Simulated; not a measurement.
# V_Sr in Sr2CeO4 (Pbam), charge +1, part 2 of 2

Aim: the structure, spin and electronic states of V_Sr in Sr2CeO4 (Pbam) with charge +1. The model is a cell of 84 host atoms with 1 Sr taken out.

Plane-wave PAW DFT, PBEsol+U (5 eV); relaxation and single points of a defect supercell at fixed charge in a uniform background.

So far: Set-up; Relaxation, PBEsol+U (5 eV).

In doubt: warnings of the run leave room for a lower electronic state (step 2), so energies may not be the lowest and differences between runs may mislead; a part-filled 4f shell, where there is one, can sit in one of many states (steps 2, 3), so energies may not be the lowest and differences between runs may mislead; derivatives with an open 4f shell can jump between states (steps 2, 3), which bears on forces and vibrations.

### Step 2. Relaxation, PBEsol+U (5 eV) (continued)

Level of this step: plane-wave PAW DFT, PBEsol+U; relaxation of all atoms of a supercell at fixed charge in a uniform background; PAW set soft_1.

Relaxation path:

```csv
step,energy less that of the first step (eV),largest force component (eV/Å)
1,0.0000,1.9276
2,-1.3514,0.8085
3,-1.8555,0.2753
4,-1.9089,0.0487
5,-1.9118,0.0188
6,-1.9121,0.0100
7,-1.9122,0.0058
```

The atoms that moved most (Å, from the sites as typed, ahead of the random displacement, the mean shift of all atoms taken out):

```
atom      dx      dy      dz  length
 O44   0.235   0.348   0.002   0.419
Sr35   0.236   0.181   0.002   0.297
 O50  -0.056  -0.123  -0.156   0.206
 O78  -0.057  -0.120   0.157   0.206
Sr34  -0.175   0.081  -0.001   0.192
 O52   0.139   0.018  -0.118   0.184
 O80   0.137   0.018   0.116   0.180
 O46  -0.163  -0.015  -0.005   0.164
```

The largest force component ends at 0.0058 eV/Å, within the tolerance of 0.02 eV/Å. The energy fell by 1.91 eV, counted from the randomly displaced start.

The atoms nearest to the centre after the run:

```csv
atom,distance (Å)
O46,2.598
O80,2.707
O52,2.719
O78,2.743
O50,2.752
O44,3.026
Sr35,3.080
Sr34,3.181
O42,3.187
```

### Step 3. Single point

The energy is taken again at one point at (¼, ¼, ¼), on the same structure. This run also reports how far each state near the gap is spread, and the spin density at the nuclei.

The sampling is now one point at (¼, ¼, ¼).

Contents of qp1_M1.semi/input.yaml:

```yaml
crystal:
  checkpoint: "../qp1_M1.relax_smeared.run"
  host: checkpoint
total_charge: 1
basis:
  ecutwfc: 420
  xc_grid: 2
hamiltonian:
  xc: pbesol
  hubbard:
    sites: [{ species: Ce, l: f, u_eff: 5.0 }]
    projectors: ortho-atomic
  pseudopotentials: { kind: paw, paw: { folder: soft_1 }, xc_functional: pbe }
kpoints:
  mp_grid: { grid: [1, 1, 1], shift: [0.25, 0.25, 0.25] }
magnetization:
  spin_polarized: true
  initial_magnetization: 1
  spin_locking: { lock_magnetization: hard }
scf:
  occupations: { method: fermi_dirac, width: 0.01 }
  max_iter: 80
output:
  forces: true
  charged_corrections:
    epsilon: [4.1, 4.32, 4.46]
    static_epsilon: [13.22, 16.58, 16.61]
    defect_position: [0.191937, 0.62921, 0.5]
  eigenvalues: true
  eigenstates: { localisation: true }
  populations: true
  efg: {}
  write_density: true
  write_potential: true
  volumetric_format: npy
checkpoint:
  read: "../qp1_M1.relax_smeared.run"
  write: "../qp1_M1.semi.run"
  compress: false
  write_wavefunctions: false
  write_every: 100000
```

Run with:

```bash
$ dft run input.yaml --threads 4 --pin off --max-ram 17899MiB --backend cpu --events-out ev --progress --plain --runs-dir out
```

Numbers of over 12 decimals in the logs are rounded to 6 here.

Output:

```text
[...]
crystal.checkpoint: the structure is that of <dir>, a `relax` run, at its step 7: its result, under pbesol at a charge of 1 e; 83 atoms read, 0 with a starting moment; crystal.structure_sha256 for this input is
band count auto-derived: 434 (N_el = 661.0; filled up to band 331; 414 by the electrons, moments and atoms)
Sr, Ce: output.efg is read without spin–orbit coupling, which moves field gradients at and beside such atoms by some per cent and up to a factor of two; PAW files take it under magnetization.noncollinear and magnetization.spin_orbit
[...]
Crystal: 83 atoms, lattice volume = 1347.880 Å³
Basis set: ecut = 420 eV, 26313 PW (Γ), exchange–correlation on 160×160×144 points (8 copies of the dense FFT grid, shifted against one another)
Bands: 434, of which v1, the nominal top of the filled ones, is band 331 counted from 1 (330 counted from 0)
Symmetry: 1 space group operations
[...]
k-points: 1
[...]
Stability of the state it starts from, as read at its close in the collinear treatment: not read negative (Ritz values of 1 − χ₀K, real part plus size of imaginary part, from 0.11 to 0.14, by its mixing steps under no symmetry); [...]
[...]
SCF iter   1: F=—  HF=-185178.085509 eV  |F-HF|=—  |Δ(HF+E_count)|=         —  Δρ=2.13e-3 (↑1.53e-3 ↓2.13e-3)  dr2=1.24e-1  dr2_m=2.01e-2  M=1.000 μB ∫|m|=2.458 μB  β_m=0.30  ethr=1.94e-5  ⟨swp⟩=9.0  Hψ=6305  notcnv=0  defer=10
[...]
spin=Collinear: Kerker preconditioning applied to the charge; magnetization (m = ρ↑ − ρ↓) channel mixes plain (no charge-response kernel on spin).
SCF iter   2: F=—  HF=-185178.085749 eV  |F-HF|=—  |Δ(HF+E_count)|=   2.40e-4  Δρ=2.37e-3 (↑1.56e-3 ↓2.37e-3)  dr2=1.82e-1  dr2_m=2.01e-2  M=1.000 μB ∫|m|=2.494 μB  β_m=0.25  ethr=1.88e-5  ⟨swp⟩=2.0  Hψ=1084  notcnv=0  defer=124
[...]
SCF iter  40: F=-185178.083793 eV  HF=-185178.083793 eV  |F-HF|=1.16e-9  |Δ(HF+E_count)|=  5.82e-11  Δρ=2.30e-7 (↑2.30e-7 ↓1.85e-7)  dr2=2.04e-9  dr2_m=2.98e-10  M=1.000 μB ∫|m|=2.437 μB  ethr=1.20e-12  ⟨swp⟩=6.0  Hψ=4550  notcnv=0
SCF 1 converged in 40 iterations: F = -185178.083793 eV  dr2 = 2.04e-9
[...]
SCF converged after 40 iterations
[...]
Magnetization: 1.0000 μB (331.0000 up, 330.0000 down)
Absolute magnetization: 2.4500 μB (∫|ρ↑−ρ↓|, with the PAW one-centre terms)
[...]
Per-site moments (μB) at R_I (Å): [(-0.000299467, 1.016739), (-0.000223368, 1.019571), (0.000609181, 1.019809), [... 80 left out ...]
Free energy (F): -185178.083793 eV
[...]
Internal energy: -185178.051866 eV  (E = F + TS)
E sigma→0 (E₀):  -185178.067830 eV
Entropy (-TS):   -0.031927 eV (-0.385 meV/atom)
Fermi energy:    7.948171 (↑ 7.941317, ↓ 7.958223) eV
[...]
--- Forces (eV/Å), atoms counted from 1 ---
  atom   1  Sr    -0.00049681     0.02399946     0.01635488
  atom   2  Sr    -0.00906560     0.02306616    -0.01356683
  [... 31 atoms left out ...]
  atom  34  Sr     0.01030511     0.02197676     0.00040418
  atom  35  Sr     0.00433594     0.02764108    -0.02457320
  [... 6 atoms left out ...]
  atom  42  O     -0.00347464    -0.02287257     0.01277640
  [... 1 atom left out ...]
  atom  44  O      0.01383222    -0.02211157    -0.01991952
  [... 1 atom left out ...]
  atom  46  O      0.01816527     0.00224249     0.04887306
  [... 3 atoms left out ...]
  atom  50  O     -0.01199499    -0.03076320     0.03121618
  [... 1 atom left out ...]
  atom  52  O     -0.01485525     0.01122818    -0.00777506
  [... 5 atoms left out ...]
  atom  58  Sr     0.03519421    -0.01255032     0.00467298
  [... 19 atoms left out ...]
  atom  78  O     -0.01385204    -0.04921687    -0.03762615
  [... 1 atom left out ...]
  atom  80  O     -0.01051174     0.02247637     0.01504773
  [... 3 atoms left out ...]
  max |Σ_I F_I| component: 3.07e-6 eV/Å
--- PAW observables at the nuclei: V_zz in 10²¹ V/m², potentials from the cell's mean, atoms counted from 1 ---
  [... 66 lines on atoms farther from the defect left out ...]
  atom  34  Sr V_zz =    -2.080385   η = 0.9284   by run symmetry: allowed
            electrostatic potential = -5512.325682 V   contact ρ = 413723.581729 e/Å³   contact ρ_s (e/Å³): all electrons -0.090464, valence -0.089611
  atom  35  Sr V_zz =    +5.245513   η = 0.2441   by run symmetry: allowed
[...]
atom  42  O  V_zz =    -1.175101   η = 0.7944   by run symmetry: allowed
[...]
atom  44  O  V_zz =    +1.863331   η = 0.2009   by run symmetry: allowed
[...]
atom  46  O  V_zz =    -0.465712   η = 0.6862   by run symmetry: allowed
[...]
atom  50  O  V_zz =    +3.321994   η = 0.3062   by run symmetry: allowed
[...]
atom  52  O  V_zz =    +3.476580   η = 0.2239   by run symmetry: allowed
[...]
atom  58  Sr V_zz =    -5.555470   η = 0.7237   by run symmetry: allowed
[...]
atom  78  O  V_zz =    +3.248456   η = 0.3420   by run symmetry: allowed
[...]
atom  80  O  V_zz =    +3.525281   η = 0.2396   by run symmetry: allowed
[...]
F Makov-Payne    = n/a  (the rows are of the electrons' constant alone; dft place-levels tells what screens the charge)
[...]
--- Band table (eV) ---
[...]
Occupation matrices written to <dir>
--- Löwdin populations: 83 sites ---
  site symbol       q [e]    m [muB]
     0     Sr      8.2608    -0.0005
     1     Sr      8.2624    -0.0003
  [... 31 atoms left out ...]
    33     Sr      8.2522    -0.0014
    34     Sr      8.2521    -0.0003
  [... 6 atoms left out ...]
    41      O      6.7855     0.0128
  [... 1 atom left out ...]
    43      O      6.7299     0.0747
  [... 1 atom left out ...]
    45      O      6.6874     0.0073
  [... 3 atoms left out ...]
    49      O      6.8494     0.1204
  [... 1 atom left out ...]
    51      O      6.8517     0.1326
  [... 5 atoms left out ...]
    57     Sr      8.2504     0.0005
  [... 19 atoms left out ...]
    77      O      6.8542    -0.1030
  [... 1 atom left out ...]
    79      O      6.8505     0.1368
  [... 3 atoms left out ...]
  spilling = 0.010597 (of n_electrons = 661.000000)
```

The job ended after 7.2 min (4 threads of Arm Neoverse V1, shared host; peak memory 5.5 GiB).

Under PBEsol+U (5 eV) at one point at (¼, ¼, ¼) the largest force component on this structure is 0.06 eV/Å.

From eigenstates.tsv, first k-point; energies on the run's zero. The participation number counts the atoms that a state is spread over, of 83; bands count from 0.

| spin | band | energy (eV) | occupation | participation | largest share on | share |
| --- | --- | --- | --- | --- | --- | --- |
| down | 325 | 7.848 | 1.00 | 33.5 | O21 | 0.08 |
| down | 326 | 7.867 | 1.00 | 30.0 | O53 | 0.06 |
| down | 327 | 7.888 | 1.00 | 18.1 | O51 | 0.12 |
| down | 328 | 7.934 | 0.92 | 16.2 | O52 | 0.13 |
| down | 329 | 7.950 | 0.70 | 19.9 | O53 | 0.11 |
| down | 330 | 7.965 | 0.33 | 22.1 | O50 | 0.11 |
| down | 331 | 7.987 | 0.06 | 20.2 | O48 | 0.09 |
| down | 332 | 10.829 | 0.00 | 8.6 | Ce65 | 0.17 |
| down | 333 | 10.852 | 0.00 | 8.5 | Ce12 | 0.22 |
| down | 334 | 10.873 | 0.00 | 3.8 | Ce37 | 0.35 |
| down | 335 | 10.897 | 0.00 | 8.5 | Ce12 | 0.24 |
| up | 326 | 7.826 | 1.00 | 21.9 | O53 | 0.09 |
| up | 327 | 7.835 | 1.00 | 17.8 | O26 | 0.13 |
| up | 328 | 7.864 | 1.00 | 22.6 | O81 | 0.08 |
| up | 329 | 7.907 | 0.97 | 18.0 | O23 | 0.10 |
| up | 330 | 7.935 | 0.66 | 24.2 | O81 | 0.09 |
| up | 331 | 7.947 | 0.37 | 18.0 | O78 | 0.14 |
| up | 332 | 10.813 | 0.00 | 7.9 | Ce37 | 0.23 |
| up | 333 | 10.839 | 0.00 | 10.0 | Ce12 | 0.17 |
| up | 334 | 10.863 | 0.00 | 3.8 | Ce37 | 0.35 |
| up | 335 | 10.884 | 0.00 | 13.4 | Ce67 | 0.11 |
| up | 336 | 10.904 | 0.00 | 4.8 | Ce12 | 0.32 |

Valence electrons by atom (Löwdin), nearest atoms first, with the excess over far atoms of the same element, which can also hold differences between inequivalent host sites (the log counts sites from 0):

```csv
atom,distance from the centre (Å),electrons,excess
O46,2.60,6.687,-0.180
O80,2.71,6.851,-0.017
O52,2.72,6.852,-0.016
O78,2.74,6.854,-0.014
O50,2.75,6.849,-0.018
O44,3.03,6.730,-0.138
Sr35,3.08,8.252,-0.009
Sr34,3.18,8.252,-0.009
```

The largest moments in the atoms' spheres: O80 0.12, O52 0.12, O50 0.11, O83 0.10, O48 0.10, O51 0.10 μB.

Spin density in the ab plane at fractional z = 0.500, through the centre, with atoms of Sr and O within 0.45 Å of it.

Ten even steps from '0' (-0.28 × 1e-2 e/Å³) to '9' (7.20 × 1e-2 e/Å³), each cell a mean:
```
0000000000000000000000000000000000
0000000000000000000000000000000000
0011000000000000000000000000000000
0001000000000000000000000000000000
0000000000000000000000000000000000
0000000000000000000000000000000000
0000000000000000000000000000000000
0000000000000011000000000000000000
0000000000000059200000000000000000
0000000000000013200000000000011000
0000000000000000000000000000000000
0000000000000000000000000000000000
0000000000000000000000000000000000
0000100000000000000000000000000000
0000110000000000000000000000000000
0000000000000000000010000000000000
0000000000000000000000000000000000
0000000000000000000000000000000000
0000000000000000000000000000000000
0000000000000000000000000000000000
0000000000000000000000000000000000
0000000000001100000000000000000000
0000000000000000000000000000000000
0000000000000000000000000000000000
```
Columns run along a (12.0 Å), rows up along b (12.0 Å). Atoms in or near the plane, at fractional coordinates: Sr at (0.30, 0.86), Sr at (0.81, 0.37), Sr at (0.69, 0.12), Sr at (0.13, 0.19), Sr at (0.63, 0.69), Sr at (0.36, 0.33), Sr at (0.90, 0.80), O at (0.37, 0.10), O at (0.87, 0.59), O at (0.13, 0.40), O at (0.64, 0.91), O at (0.44, 0.63), O at (0.90, 0.14), O at (0.08, 0.88) and more.

Valence density in the ab plane at fractional z = 0.500, through the centre, with atoms of Sr and O within 0.45 Å of it. It is the smooth field of the valence electrons, not physical close to the nuclei.

Values in e/Å³, 13 rows by 16 columns, each cell a mean:
```
0.9 0.8 0.1 0.4 0.9 0.3 0.1 0.1 0.2 2.1 2.7 0.3 0.1 0.1 0.1 0.2
1.7 5.4 1.0 0.7 2.3 1.9 0.4 0.0 0.1 1.1 3.8 0.9 0.2 1.0 1.0 0.2
0.2 0.8 0.5 0.1 0.9 1.7 0.6 0.1 0.2 0.5 0.4 0.2 0.1 1.5 2.2 1.5
0.1 0.0 0.0 0.0 0.0 0.2 0.6 0.3 0.4 2.1 1.9 0.5 0.1 0.3 1.1 1.1
0.0 0.0 0.0 0.0 0.0 0.2 2.8 4.6 0.5 1.0 2.0 1.1 0.4 2.2 1.1 0.1
0.1 0.0 0.0 0.0 0.0 0.0 0.4 1.8 0.6 0.1 0.2 0.2 0.2 2.7 4.0 0.4
0.2 0.5 0.2 0.0 0.0 0.0 0.0 0.1 0.2 0.1 0.1 0.2 0.3 0.2 0.4 0.2
0.2 2.8 4.3 0.5 0.5 0.9 0.3 0.1 1.1 2.4 0.4 0.6 2.1 1.4 0.2 0.1
0.1 0.5 2.0 0.6 0.8 2.3 1.9 0.3 0.6 4.4 1.9 0.3 1.6 2.2 0.8 0.1
0.3 1.4 1.0 0.2 0.1 1.0 1.6 0.5 0.1 0.3 0.4 0.1 0.2 0.5 0.3 0.1
0.2 1.9 2.3 1.0 0.3 0.6 0.3 0.1 0.1 0.4 1.7 1.2 0.2 1.2 3.0 0.5
0.1 0.3 1.1 0.7 0.4 4.0 3.4 0.2 0.0 0.2 1.7 2.3 1.0 0.6 3.8 1.8
0.1 0.1 0.1 0.1 0.1 0.7 1.6 0.4 0.1 0.2 0.2 0.7 0.5 0.1 0.2 0.3
```
Columns run along a (12.0 Å), rows up along b (12.0 Å). Atoms in or near the plane, at fractional coordinates: Sr at (0.30, 0.86), Sr at (0.81, 0.37), Sr at (0.69, 0.12), Sr at (0.13, 0.19), Sr at (0.63, 0.69), Sr at (0.36, 0.33), Sr at (0.90, 0.80), O at (0.37, 0.10), O at (0.87, 0.59), O at (0.13, 0.40), O at (0.64, 0.91), O at (0.44, 0.63), O at (0.90, 0.14), O at (0.08, 0.88) and more.

Electrostatic potential energy in the ab plane at fractional z = 0.500, through the centre, with atoms of Sr and O within 0.45 Å of it. With pseudopotentials it is smooth inside the atoms' cores, unlike the true potential.

Ten even steps from '0' (-127 eV) to '9' (14 eV), each cell a mean:
```
9999999999999999999988999999999999
9888999876789999999976789999999999
9766899850037999999987679999888999
9976799972004899999999899998633689
9999999998546899999999999999710048
9999999999988999998767899999862037
9999999999999999998510379999998778
9999999999999878999720038999999999
9999999999999866799985358999778999
9999999999999987789999889999766899
9999999999999999999999999999977799
9999999999999999999999999999999999
9999999999999999999999999889999999
9987789999999999999899998745799999
9997668998645899998668998600169999
9999878998400279999767899840038999
9999999999730048999988999987568999
9987789999986568999999999999999999
9861037999999999999998899999999999
9972003899999999999986447999977899
9998534899877899999996000589976679
9999988899976689999998510389998779
9999999999997789999999986789999999
9999999999999999999999999999999999
```
Columns run along a (12.0 Å; values clipped at the 3rd and 97th percentile), rows up along b (12.0 Å). Atoms in or near the plane, at fractional coordinates: Sr at (0.30, 0.86), Sr at (0.81, 0.37), Sr at (0.69, 0.12), Sr at (0.13, 0.19), Sr at (0.63, 0.69), Sr at (0.36, 0.33), Sr at (0.90, 0.80), O at (0.37, 0.10), O at (0.87, 0.59), O at (0.13, 0.40), O at (0.64, 0.91), O at (0.44, 0.63), O at (0.90, 0.14), O at (0.08, 0.88) and more.

From the caveats of place-levels on the PBEsol+U (5 eV) run of this state at one point at (¼, ¼, ¼), each cut to its opening words:

- charge +1 (1 μB): how wide its charge is, is not read beside other atoms or cores, and a band state would take no correction
- charge +1 (1 μB): a band-filling correction moves a carrier to the host's band edge, which changes its energy by -0.118 eV
- charge +1 (1 μB): its displacements don't fall off away from the defect: farther atoms stand 0.018 Å off the host's places
- charge +1 (1 μB): its moments are held at its close (magnetization.spin_locking), by a field of 0.008 eV a Bohr magneton, and its energy and levels are of the state that this [...]

### Step 4. Summary of results

```yaml
charge: +1
total_moment: 1.00 μB, locked in the input
energy_gained_in_the_first_finished_relaxation_of_this_state_as_set_up: 1.91 eV, from the randomly displaced start
largest_displacement_from_the_ideal_sites: 0.42 Å
atoms_nearest_to_the_centre: O 2.60, O 2.71, O 2.72, O 2.74, O 2.75, O 3.03, Sr 3.08 Å
states_at_the_filling_edge: filled in part
largest_moment_in_an_atom_s_sphere: 0.12 μB on O80, 2.7 Å from the centre; 1 other comes within a tenth of that
```

At charge +1 the cell relaxes by 1.91 eV from its start (a figure that depends in part on that start) in its first finished relaxation; after the last one (PBEsol+U (5 eV)) atoms stand up to 0.42 Å from the ideal sites. place-levels (PBEsol+U (5 eV)) holds charge +1 at 1 μB, and puts (+1/0) at 0.00 eV (with band filling) above the valence top, with a gap of 2.78 eV. The energy fell by 1.912 eV from the randomly displaced start; against the sites as typed, O44 ends farthest off, by 0.42 Å, once the mean shift is taken out. Under PBEsol+U (5 eV) at one point at (¼, ¼, ¼), some levels at the filling edge are filled in part, under a smearing of 0.01 eV. Under PBEsol+U (5 eV) at one point at (¼, ¼, ¼), the place-levels run that reads this state adds a band-filling term of -0.12 eV, which it does where it finds carriers beyond a band edge of the host. Fixed occupations did not converge here, and a width of 0.01 eV did. Limits: one k-point off the zone centre stands for the whole zone; gap and trapping depend on the U chosen (Ce f 5.0 eV); spin–orbit coupling, which can matter with heavy atoms, is left out.

[Logs are printed without paths, hosts, clocks, repeated set-up lines and the standing remarks that a program may print on its own settings, such as how far it seeks lower states.]

[Hosts, paths, dates, database ids (printed as entryN), source tags and the programs' standing remarks are cut or masked in the printed files.]

[A defect's name tells the site on which it was built; relaxed atoms can leave that site.]

[For some hosts the program warned that the k-mesh of the response run may be too coarse for force constants and the static dielectric constant; such warnings are not shown here.]
